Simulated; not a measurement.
## The (100) face of CsCl-type MgRh (slab Mg4Rh5): surface electronic structure

Aim: the bands that angle-resolved photoemission would see on the (100) face of CsCl-type MgRh (slab Mg4Rh5), and the vacuum level.

Calculated with an electronic-structure code; DFT, PBEsol, plane-wave PAW, default files, scalar-relativistic.

### 1. The structure

The cell holds 9 atoms: 5 Rh and 4 Mg. Cell: a = 3.099 Å, b = 3.099 Å, c = 26.397 Å, α = 90.0°, β = 90.0°, γ = 90.0°. It derives from MgRh. How the cell was made: not stoichiometric; both faces alike. Regions: L1, 1 atom (1 Rh); L2, 1 atom (1 Mg); L3, 1 atom (1 Rh); mid, 1 atom (1 Rh); rest, 5 atoms (3 Mg and 2 Rh). Vacuum lies along c.

### 2. Relaxation

Levels and vacuum steps follow bond lengths, so the atoms are relaxed first. 3 atoms are held to stand for the bulk.

Contents of input.yaml:

```yaml
crystal:
  lattice:
    - [3.0992, 0.0, 0.0]
    - [0.0, 3.0992, 0.0]
    - [0.0, 0.0, 26.3968]
  atoms:
    - { symbol: Rh, position: [0.5, 0.5, 0.734816341] }
    - { symbol: Mg, position: [1.0, 1.0, 0.676112256] }
    - { symbol: Rh, position: [0.5, 0.5, 0.617408171] }
    - { symbol: Mg, position: [1.0, 1.0, 0.558704085] }
    - { symbol: Rh, position: [0.5, 0.5, 0.5] }
    - { symbol: Mg, position: [1.0, 1.0, 0.441295915] }
    - { symbol: Rh, position: [0.5, 0.5, 0.382591829] }
    - { symbol: Mg, position: [1.0, 1.0, 0.323887744] }
    - { symbol: Rh, position: [0.5, 0.5, 0.265183659] }
kpoints:
  mp_grid: { grid: [10, 10, 1] }
scf:
  occupations: { method: fermi_dirac, width: 0.05 }
  n_extra_bands: 9
hamiltonian:
  xc: pbesol
  pseudopotentials: { kind: paw }
output:
  forces: true
  write_potential: true
  volumetric_format: []
relax:
  f_tol: 0.03
  max_steps: 45
  constraints: [{ sites: [3, 4, 5] }]
```

Command:

```sh
dft run input.yaml --threads 4 --pin off --max-ram 14336MiB --backend cpu --events-out ev --progress --plain --runs-dir out
```

Numbers of over 12 decimals in the logs are rounded to 6 here.

The program printed:

```text
scf.n_extra_bands = 9 over 63 filled bands (N_el = 125.0): the run solves 72 bands
Engine: dft, aarch64-unknown-linux-gnu
Pseudopotentials: kind: paw
Pseudopotential: Rh, paw, valence charge 17, recommended cutoff 420 eV (normal), Rh.paw
Pseudopotential: Mg, paw, valence charge 10, recommended cutoff 420 eV (normal), Mg.paw
Functional definition: PBEsol
  exchange = pbesol_x
  correlation = pbesol_c
Crystal: 9 atoms, lattice volume = 253.542 Å³
Basis set: ecut = 420 eV, 4977 PW (Γ), exchange–correlation on 48×48×360 points (8 copies of the dense FFT grid, shifted against one another)
Bands: 72, of which v1, the nominal top of the filled ones, is band 63 counted from 1 (62 counted from 0)
Symmetry: 16 space group operations
Space group: P4/mmm (ITA 123), of the structure as read, at distance tolerance 6.3e-5 Å
k-points: 21 of 100
Non-local potential: Rh, projectors of the file, l = 0: 3, l = 1: 2, l = 2: 2, l = 3: 1
Non-local potential: Mg, projectors of the file, l = 0: 3, l = 1: 2, l = 2: 1
PAW form: soft (Blöchl's): semilocal exchange-correlation on the pseudo side does not see the compensation charge
PAW frozen core: Rh, regenerated for the run's functional, and the local potential with it (the file was generated under x = pbe(κ = 0.804, μ = 0.219515), c = pbe(β = 0.066725))
PAW frozen core: Mg, regenerated for the run's functional, and the local potential with it (the file was generated under x = pbe(κ = 0.804, μ = 0.219515), c = pbe(β = 0.066725))
PAW one-centre angular grid: Rh, 590 points (default); XC on 64 Gauss nodes
PAW one-centre angular grid: Mg, 110 points (default); XC on 64 Gauss nodes
Initial density: superposition of atomic densities (neutral atoms: chi_scale 0, normalization atom), corrected by the library's trained network
Initial wavefunctions: pseudopotential atomic-orbital guess
Functional: x = pbesol(κ = 0.804, μ = 0.123457), c = pbesol(β = 0.046)
SCF iter   1: F=—  HF=-39341.250848 eV  |F-HF|=—  |Δ(HF+E_count)|=         —  Δρ=1.07e-2  dr2=7.24e-1  ethr=1.77e-3  ⟨swp⟩=8.0  Hψ=5994  notcnv=0  defer=5
preconditioner: auto → LDOS  [metal: Δε(μ)=0.017 eV  Ē_g=4.541 eV  σ=0.050 eV  W_gap=0.09  n_scr=64 (ndim 8)  ℏωp=17.0 eV  f_vac=0.421  D(μ)=10.53/eV (n_scr^D=82)  β→1.0]
SCF iter   2: F=—  HF=-39341.231564 eV  |F-HF|=—  |Δ(HF+E_count)|=   1.93e-2  Δρ=9.59e-3  dr2=1.18e-1  ethr=5.79e-4  ⟨swp⟩=2.5  Hψ=2455  notcnv=0  defer=39
SCF iter   3: F=—  HF=-39341.208469 eV  |F-HF|=—  |Δ(HF+E_count)|=   2.31e-2  Δρ=1.65e-3  dr2=4.12e-2  ethr=9.47e-5  ⟨swp⟩=2.0  Hψ=2250  notcnv=0  defer=39
SCF iter   4: F=—  HF=-39341.208282 eV  |F-HF|=—  |Δ(HF+E_count)|=   1.87e-4  Δρ=6.25e-4  dr2=4.14e-3  ethr=3.30e-5  ⟨swp⟩=1.3  Hψ=1490  notcnv=0  defer=39
SCF iter   5: F=—  HF=-39341.208161 eV  |F-HF|=—  |Δ(HF+E_count)|=   1.22e-4  Δρ=1.35e-4  dr2=2.05e-4  ethr=3.31e-6  ⟨swp⟩=2.0  Hψ=2023  notcnv=0  defer=39
SCF iter   6: F=-39341.208176 eV  HF=-39341.208176 eV  |F-HF|=6.69e-8  |Δ(HF+E_count)|=   1.54e-5  Δρ=3.52e-5  dr2=4.37e-6  ethr=1.80e-8  ⟨swp⟩=10.7  Hψ=13045  notcnv=0
SCF 1 converged in 6 iterations: F = -39341.208176 eV  dr2 = 4.37e-6
  greatest PAW one-centre occupation: 1.000 electrons in one spin orbital (limit 2), on the Mg atom at site 5 (counted from 0), in its partial waves of l = 0
relax step   1: F+E_penalty+E_count = -39341.20817590 eV  Δ(F+E_penalty+E_count) = +0.000e0 eV  max|allowed force component| = 5.748e-1 eV/Å  Δτ_max = 0.0000 Å  (6 SCF iters, dr2 threshold 2.25e-5 eV, accepted)
Initial density: handed on by an earlier stage of this run
Initial wavefunctions: those handed on with the density
iter 1 solved again at ethr=2.02e-3 eV; its pass at ethr=3.10e-3 eV (dr2=2.53e0 eV) is discarded
SCF iter   1: F=—  HF=-39341.433336 eV  |F-HF|=—  |Δ(HF+E_count)|=         —  Δρ=2.53e-2  dr2=2.60e0  ethr=2.02e-3  ⟨swp⟩=1.0  Hψ=5546  notcnv=0  defer=8
preconditioner: auto → LDOS  [metal: Δε(μ)=0.012 eV  Ē_g=4.691 eV  σ=0.050 eV  W_gap=0.06  n_scr=64 (ndim 8)  ℏωp=17.0 eV  f_vac=0.433  D(μ)=10.79/eV (n_scr^D=82)  β→1.0]
SCF iter   2: F=—  HF=-39341.344187 eV  |F-HF|=—  |Δ(HF+E_count)|=   8.91e-2  Δρ=9.44e-3  dr2=2.16e-1  ethr=2.02e-3  ⟨swp⟩=2.0  Hψ=1879  notcnv=0  defer=8
SCF iter   3: F=—  HF=-39341.325840 eV  |F-HF|=—  |Δ(HF+E_count)|=   1.83e-2  Δρ=4.16e-3  dr2=1.61e-1  ethr=1.73e-4  ⟨swp⟩=2.9  Hψ=2536  notcnv=0  defer=40
SCF iter   4: F=—  HF=-39341.312236 eV  |F-HF|=—  |Δ(HF+E_count)|=   1.36e-2  Δρ=1.37e-3  dr2=1.18e-2  ethr=1.29e-4  ⟨swp⟩=2.0  Hψ=2200  notcnv=0  defer=43
SCF iter   5: F=—  HF=-39341.311568 eV  |F-HF|=—  |Δ(HF+E_count)|=   6.68e-4  Δρ=4.92e-4  dr2=1.70e-3  ethr=9.48e-6  ⟨swp⟩=2.0  Hψ=2063  notcnv=0  defer=43
SCF iter   6: F=—  HF=-39341.311579 eV  |F-HF|=—  |Δ(HF+E_count)|=   1.11e-5  Δρ=1.79e-4  dr2=1.10e-4  ethr=1.36e-6  ⟨swp⟩=2.0  Hψ=2042  notcnv=0  defer=43
SCF iter   7: F=-39341.311571 eV  HF=-39341.311573 eV  |F-HF|=1.31e-6  |Δ(HF+E_count)|=   6.70e-6  Δρ=4.74e-5  dr2=6.66e-6  ethr=1.65e-8  ⟨swp⟩=11.0  Hψ=13583  notcnv=0
SCF 2 converged in 7 iterations: F = -39341.311571 eV  dr2 = 6.66e-6
  greatest PAW one-centre occupation: 1.000 electrons in one spin orbital (limit 2), on the Mg atom at site 7 (counted from 0), in its partial waves of l = 0
relax step   2: F+E_penalty+E_count = -39341.31157148 eV  Δ(F+E_penalty+E_count) = -1.034e-1 eV  max|allowed force component| = 7.893e-2 eV/Å  Δτ_max = 0.1938 Å  (7 SCF iters, dr2 threshold 2.07e-5 eV, accepted)
SCF iter   1: F=—  HF=-39341.314023 eV  |F-HF|=—  |Δ(HF+E_count)|=         —  Δρ=2.05e-3  dr2=7.26e-3  ethr=1.36e-4  ⟨swp⟩=3.5  Hψ=2751  notcnv=0  defer=43
preconditioner: auto → LDOS  [metal: Δε(μ)=0.024 eV  Ē_g=4.703 eV  σ=0.050 eV  W_gap=0.12  n_scr=64 (ndim 8)  ℏωp=17.0 eV  f_vac=0.434  D(μ)=11.11/eV (n_scr^D=90)  β→1.0]
SCF iter   2: F=—  HF=-39341.313674 eV  |F-HF|=—  |Δ(HF+E_count)|=   3.49e-4  Δρ=1.35e-3  dr2=2.63e-3  ethr=5.81e-6  ⟨swp⟩=2.0  Hψ=2672  notcnv=0  defer=43
SCF iter   3: F=—  HF=-39341.313290 eV  |F-HF|=—  |Δ(HF+E_count)|=   3.84e-4  Δρ=3.65e-4  dr2=6.75e-4  ethr=2.10e-6  ⟨swp⟩=2.0  Hψ=2369  notcnv=0  defer=43
SCF iter   4: F=—  HF=-39341.313248 eV  |F-HF|=—  |Δ(HF+E_count)|=   4.19e-5  Δρ=1.19e-4  dr2=1.28e-4  ethr=5.40e-7  ⟨swp⟩=2.0  Hψ=1805  notcnv=0  defer=43
SCF iter   5: F=—  HF=-39341.313238 eV  |F-HF|=—  |Δ(HF+E_count)|=   1.05e-5  Δρ=4.13e-5  dr2=1.03e-5  ethr=1.02e-7  ⟨swp⟩=2.0  Hψ=1918  notcnv=0  defer=43
SCF iter   6: F=—  HF=-39341.313310 eV  |F-HF|=—  |Δ(HF+E_count)|=   7.23e-5  Δρ=1.73e-5  dr2=1.76e-6  ethr=8.28e-9  ⟨swp⟩=2.0  Hψ=2028  notcnv=0  defer=43
SCF iter   7: F=-39341.313310 eV  HF=-39341.313310 eV  |F-HF|=6.18e-8  |Δ(HF+E_count)|=   3.10e-7  Δρ=3.21e-6  dr2=4.10e-8  ethr=8.00e-11  ⟨swp⟩=9.3  Hψ=11406  notcnv=0
SCF 3 converged in 7 iterations: F = -39341.313310 eV  dr2 = 4.10e-8
relax step   3: F+E_penalty+E_count = -39341.31331023 eV  Δ(F+E_penalty+E_count) = -1.739e-3 eV  max|allowed force component| = 3.013e-3 eV/Å  Δτ_max = 0.0125 Å  (7 SCF iters, accepted)
NSCF: frozen V_eff on 21 k-points
the band table was solved once a step of the walk had ended and its energy, with any forces and stress, was formed, with the checks that follow a solve (7609 applications of the Hamiltonian). They found nothing against the state; the energy, forces and stress were not computed again (output.eigenvalues in the input reference)
WARN: The output density's exchange-correlation potential varies sharply where the density is thin. Do not read a vacuum level from v_tot or v_xc, or from such a field of the output density. On a cell that repeats whose density bears no net charge and no dipole along the vacuum's axis use v_es (v_loc + v_h of the components); under efield.dipole_correction with no amplitude use v_es + v_field, which holds any externa [...]
SCF converged after 7 iterations
Free energy (F): -39341.313310 eV
Harris-Foulkes:  -39341.313310 eV  (|F-HF|=6.18e-8)
Internal energy: -39341.223425 eV  (E = F + TS)
E sigma→0 (E₀):  -39341.268368 eV
Entropy (-TS):   -0.089885 eV (-9.987 meV/atom)
Fermi energy:    5.485932 eV
--- Per-component energies (eV) ---
  E_band       = -3097.869508
  E_kinetic    = 3185.751410
  E_local      = -158974.740657  (includes V_loc(G=0)·N_el)
  E_nonlocal   = 2185.689750
  E_hartree    = 76757.774774
  E_xc         = -1216.598190
  E_vxc        = -1536.854614  (∫ρ·V_xc dr)
  E_paw        = -18750.130695  (= ΣΔE_a)
  E_vpaw       = -1473.315753  (= ΣTr[D̂ρ^β])
  E_aug_tail   = 0.004236  (compensation charges beyond the density's cutoff)
  E_ewald      = 57469.409499
  E_core_change = 1.616448  (= ΣΔE_core)
  E_smearing   = -0.089885  (= −TS)
  E_closure    = 0.000000  (closes the sum)
  Σ components = -39341.313310   (vs F -39341.313310, Δ=0.00e0)
--- Forces (eV/Å), atoms counted from 1 ---
  atom   1  Rh     0.00000000     0.00000000     0.00099811
  atom   2  Mg    -0.00000000     0.00000000    -0.00301272
  atom   3  Rh     0.00000000     0.00000000    -0.00220950
  atom   4  Mg     0.00000000     0.00000000    -0.11665487
  atom   5  Rh     0.00000000     0.00000000     0.00000000
  atom   6  Mg     0.00000000     0.00000000     0.11665487
  atom   7  Rh     0.00000000     0.00000000     0.00220950
  atom   8  Mg    -0.00000000     0.00000000     0.00301272
  atom   9  Rh     0.00000000     0.00000000    -0.00099811
  max |Σ_I F_I| component: 1.06e-17 eV/Å
--- Band table (eV; the first three rows and the last of 21) ---
  k-point 0: bands = [... 59 lower, 5.3058, 5.3555, 5.3925, 5.3925, 5.5922, 5.5926, 5.9053, 5.9440, ... 5 higher]
  k-point 1: bands = [... 59 lower, 5.2416, 5.2487, 5.3184, 5.4032, 5.4936, 5.4937, 6.0932, 6.1824, ... 5 higher]
  k-point 2: bands = [... 59 lower, 4.9620, 4.9669, 5.2395, 5.2431, 5.3554, 5.4374, 6.4026, 6.6741, ... 5 higher]
  k-point 20: bands = [... 59 lower, 6.3355, 6.3355, 6.7035, 6.7035, 7.6942, 7.6942, 8.8533, 8.8533, ... 5 higher]
--- Relaxed structure (3 steps of the walk, 3 accepted, 0 SCFs on fresh bases) ---
  F+E_penalty+E_count = -39341.31331023 eV   max|allowed force component| = 3.013e-3 eV/Å
  atoms:
    - { symbol: Rh, position: [0.5, 0.5, 0.726998] }
    - { symbol: Mg, position: [1.0, 1.0, 0.673850] }
    - { symbol: Rh, position: [0.5, 0.5, 0.616697] }
    - { symbol: Mg, position: [1.0, 1.0, 0.558704085] }
    - { symbol: Rh, position: [0.5, 0.5, 0.5] }
    - { symbol: Mg, position: [1.0, 1.0, 0.441295915] }
    - { symbol: Rh, position: [0.5, 0.5, 0.383303] }
    - { symbol: Mg, position: [1.0, 1.0, 0.326150] }
    - { symbol: Rh, position: [0.5, 0.5, 0.273002] }
```

It took 15 s on 4 threads of Arm Neoverse V1, shared host; peak memory 0.84 GiB; 59 s of CPU time.

Step by step:

```tsv
step	energy less that of the first step (eV)	largest force component (eV/Å)
1	0.0000	0.5748
2	-0.1034	0.0789
3	-0.1051	0.0030
```

Forces are held to the 16 operations that the run works with; a distortion that breaks them can't arise in this run.

The atoms that moved most (Å):

```tsv
atom	dx	dy	dz	length
Rh1	0.000	0.000	-0.206	0.206
Rh9	0.000	0.000	0.206	0.206
Mg2	0.000	0.000	-0.060	0.060
Mg8	0.000	0.000	0.060	0.060
Rh3	0.000	0.000	-0.019	0.019
Rh7	0.000	0.000	0.019	0.019
```

This step gave:

- free energy: -39341.3133 eV
- energy at zero smearing: -39341.2684 eV
- smearing term TS: 0.08988 eV
- Fermi energy: 5.486 eV
- symmetry operations: 16
- work function, upper face: 4.543 eV
- work function, lower face: 4.543 eV

The relaxation ends 12 meV an atom lower, with a largest force component of 0.0030 eV/Å on the free atoms.

### 3. Bands by layer

The main run: bands along the zone's path, each state's share in the top and middle regions, the DOS and the planar potential.

Contents of input.yaml:

```yaml
crystal:
  lattice:
    - [3.0992, 0.0, 0.0]
    - [0.0, 3.0992, 0.0]
    - [0.0, 0.0, 26.3968]
  atoms:
    - { symbol: Rh, position: [0.5, 0.5, 0.7269976186] }
    - { symbol: Mg, position: [1.0, 1.0, 0.6738499697] }
    - { symbol: Rh, position: [0.5, 0.5, 0.6166965879] }
    - { symbol: Mg, position: [1.0, 1.0, 0.558704085] }
    - { symbol: Rh, position: [0.5, 0.5, 0.5] }
    - { symbol: Mg, position: [1.0, 1.0, 0.441295915] }
    - { symbol: Rh, position: [0.5, 0.5, 0.3833034121] }
    - { symbol: Mg, position: [1.0, 1.0, 0.3261500303] }
    - { symbol: Rh, position: [0.5, 0.5, 0.2730023814] }
kpoints:
  mp_grid: { grid: [12, 12, 1] }
scf:
  occupations: { method: fermi_dirac, width: 0.05 }
  n_extra_bands: 9
hamiltonian:
  xc: pbesol
  pseudopotentials: { kind: paw }
output:
  forces: true
  write_potential: true
  volumetric_format: []
  dos:
    projected: true
    de: 0.05
    e_range: [-30, 12]
    method: { smearing: { sigma: 0.15, scheme: gaussian } }
  eigenstates:
    kpoints:
      - [0.5, 0.5, 0.0]
      - [0.475, 0.475, 0.0]
      - [0.45, 0.45, 0.0]
      - [0.425, 0.425, 0.0]
      - [0.4, 0.4, 0.0]
      - [0.375, 0.375, 0.0]
      # [... 40 more points ...]
      - [0.5, 0.42857143, 0.0]
      - [0.5, 0.46428571, 0.0]
    e_range: [-8.0, 4.0]
    unfold:
      supercell_matrix: [[1, 0, 0], [0, 1, 0], [0, 0, 1]]
      layers:
        axis: 3
        edges: [0.121469, 0.354727, 0.418275, 0.581725, 0.645272, 0.878531]
```

The program printed:

```text
[...]
Crystal: 9 atoms, lattice volume = 253.542 Å³
Basis set: ecut = 420 eV, 4977 PW (Γ), exchange–correlation on 48×48×360 points (8 copies of the dense FFT grid, shifted against one another)
Bands: 72, of which v1, the nominal top of the filled ones, is band 63 counted from 1 (62 counted from 0)
Symmetry: 16 space group operations
[...]
k-points: 28 of 144
[...]
SCF iter   1: F=—  HF=-39341.357566 eV  |F-HF|=—  |Δ(HF+E_count)|=         —  Δρ=7.61e-3  dr2=1.31e-1  ethr=1.77e-3  ⟨swp⟩=8.2  Hψ=7892  notcnv=0  defer=16
[...]
SCF iter   9: F=-39341.331631 eV  HF=-39341.331631 eV  |F-HF|=4.59e-8  |Δ(HF+E_count)|=   2.05e-7  Δρ=1.89e-6  dr2=1.04e-8  ethr=8.00e-11  ⟨swp⟩=17.8  Hψ=16248  notcnv=0
SCF 1 converged in 9 iterations: F = -39341.331631 eV  dr2 = 1.04e-8
[...]
NSCF: frozen V_eff on 48 k-points
[...]
SCF converged after 9 iterations
Free energy (F): -39341.331631 eV
[...]
Internal energy: -39341.249170 eV  (E = F + TS)
E sigma→0 (E₀):  -39341.290401 eV
Entropy (-TS):   -0.082461 eV (-9.162 meV/atom)
Fermi energy:    5.477664 eV
[...]
--- Forces (eV/Å), atoms counted from 1 ---
  atom   1  Rh     0.00000000     0.00000000    -0.03604254
  atom   2  Mg     0.00000000    -0.00000000     0.03251909
  atom   3  Rh     0.00000000     0.00000000     0.02785223
  atom   4  Mg     0.00000000    -0.00000000    -0.14832865
  atom   5  Rh     0.00000000     0.00000000     0.00000000
  atom   6  Mg     0.00000000    -0.00000000     0.14832865
  atom   7  Rh     0.00000000     0.00000000    -0.02785223
  atom   8  Mg     0.00000000    -0.00000000    -0.03251909
  atom   9  Rh     0.00000000     0.00000000     0.03604254
  max |Σ_I F_I| component: 6.94e-18 eV/Å
--- Band table (eV; the first three rows and the last of 28) ---
  k-point 0: bands = [... 59 lower, 5.3085, 5.3650, 5.3927, 5.3927, 5.6129, 5.6132, 5.9068, 5.9461, ... 5 higher]
  k-point 1: bands = [... 59 lower, 5.2844, 5.2857, 5.3177, 5.4005, 5.5432, 5.5434, 6.0461, 6.1197, ... 5 higher]
  k-point 2: bands = [... 59 lower, 5.0626, 5.0750, 5.3265, 5.3536, 5.3725, 5.4282, 6.3028, 6.4979, ... 5 higher]
  k-point 27: bands = [... 59 lower, 6.3686, 6.3686, 6.7013, 6.7013, 7.6881, 7.6881, 8.8606, 8.8606, ... 5 higher]
```

Elapsed: 21 s, on 4 threads; peak memory 1 GiB.

Reading the cycles: dr2 is the Hartree energy of the density residual (eV), the measure of convergence; HF is the Harris–Foulkes estimate of the energy, which meets the free energy F at convergence.

This step gave:

| Property | Result |
| --- | --- |
| free energy | -39341.3316 eV |
| energy at zero smearing | -39341.2904 eV |
| smearing term TS | 0.08246 eV |
| Fermi energy | 5.478 eV |
| zero of energy | Fermi level |
| share of occupied states in no projected shell | 0.0233 of the occupied states in the window |
| DOS at the Fermi level | 10.07 states/eV/cell |
| work function, upper face | 4.549 eV |
| work function, lower face | 4.549 eV |

A(k,E), total over k along the path and E. Zero: Fermi level.

Ten even steps from '_' (0.0 eV⁻¹) to '@' (14.0 eV⁻¹), each cell a mean:
```
__....____________________________......----==++----::::..__
::....________......____________........::----..........::::
++--......________..::..__........______..............::--==
--====::....________..------::..______..::::::::::::::--==--
..::==++--......::==++######**==------====--------::::==::..
__..::++##**++**%%%%##++++++**##**++**++++====------==::..__
------==**@@##****++==------==++##@@@@%%##**++----++==------
----------++##**==------------==++**++++++******++==--------
::::::::==++======::..........::--::::..::::--++**==--::::::
------====++****++++++++========------------====++======----
++++++++==--::--==++++======++++++++++==------::::==++++++++
======--::..____....::::::::::..::....::::::::----------====
::::::--::::............__..............::--------------::::
..............____....................::::::::..______......
__________......________....______......____________________
____________....__..__________..__....______________________
______________..______........____..________________________
________________....__________....__________________________
__________________..............____________________________
____________________..........______________________________
____________________________________________________________
____________________________________________________________
```
Columns: k along the path (Å⁻¹) from 0 to 3.46; rows upwards: E (eV) from -7.7 to 1.92.

A(k,E), top over k along the path and E. Zero: Fermi level.

Ten even steps from '0' (0.01 eV⁻¹) to '9' (3.16 eV⁻¹), each cell a mean:
```
011101111000000001113345211110
211100012100000121112431111012
541110001231113311002211111145
235311000125653111122221112432
123642123689998754464443323421
011488799754445677865544345210
333459964432223357987764464333
444334664322222355333357743344
222346554321112442211225653222
445543445677776433334443345544
665421112222223334433221134566
322210001111111111112222222223
111121111110001110012222221111
000011100111111111121110000000
000000110001110001110000000000
000000010100000100000000000000
000000000011111000000000000000
000000000000000000000000000000
000000000011001000000000000000
000000000000000000000000000000
000000000000000000000000000000
000000000000000000000000000000
```
Columns: k along the path (Å⁻¹) from 0 to 3.46; rows upwards: E (eV) from -7.7 to 1.92.

A(k,E), middle over k along the path and E. Zero: Fermi level.

Ten even steps from '0' (0.01 eV⁻¹) to '9' (3.24 eV⁻¹), each cell a mean:
```
121000000000000000013344443211
411000000000000000011222211134
531110000000000000001112112234
354211000001110000001232122243
124421111235553211123322211321
012453246876667875566543223210
334478777654345678986533455433
222346853233333345666774453222
222234443211111133222236532222
544345775544444432332334753455
345664345666666665554443257543
666431111223332221123444444566
333332221110001111122334544333
111121110111111111234432100111
000002111000000011121000000000
000000211100000111210000000000
000000110011111001100000000000
000000011000000011000000000000
000000001210001110000000000000
000000000121112100000000000000
000000000001110000000000000000
000000000000000000000000000000
```
Columns: k along the path (Å⁻¹) from 0 to 3.46; rows upwards: E (eV) from -7.7 to 1.92.

[end of part 1 of 3]

[Logs are printed without paths, hosts, clocks, repeated set-up lines and the standing remarks that a program may print on its own settings, such as how far it seeks lower states.]

[Hosts, paths, dates, database ids (printed as entryN), source tags and the programs' standing remarks are cut or masked in the printed files.]

[Maps of the electrostatic potential energy from the program leave out the sawtooth potential of an applied field or a dipole correction, so their vacuum need not be flat; work functions include it.]
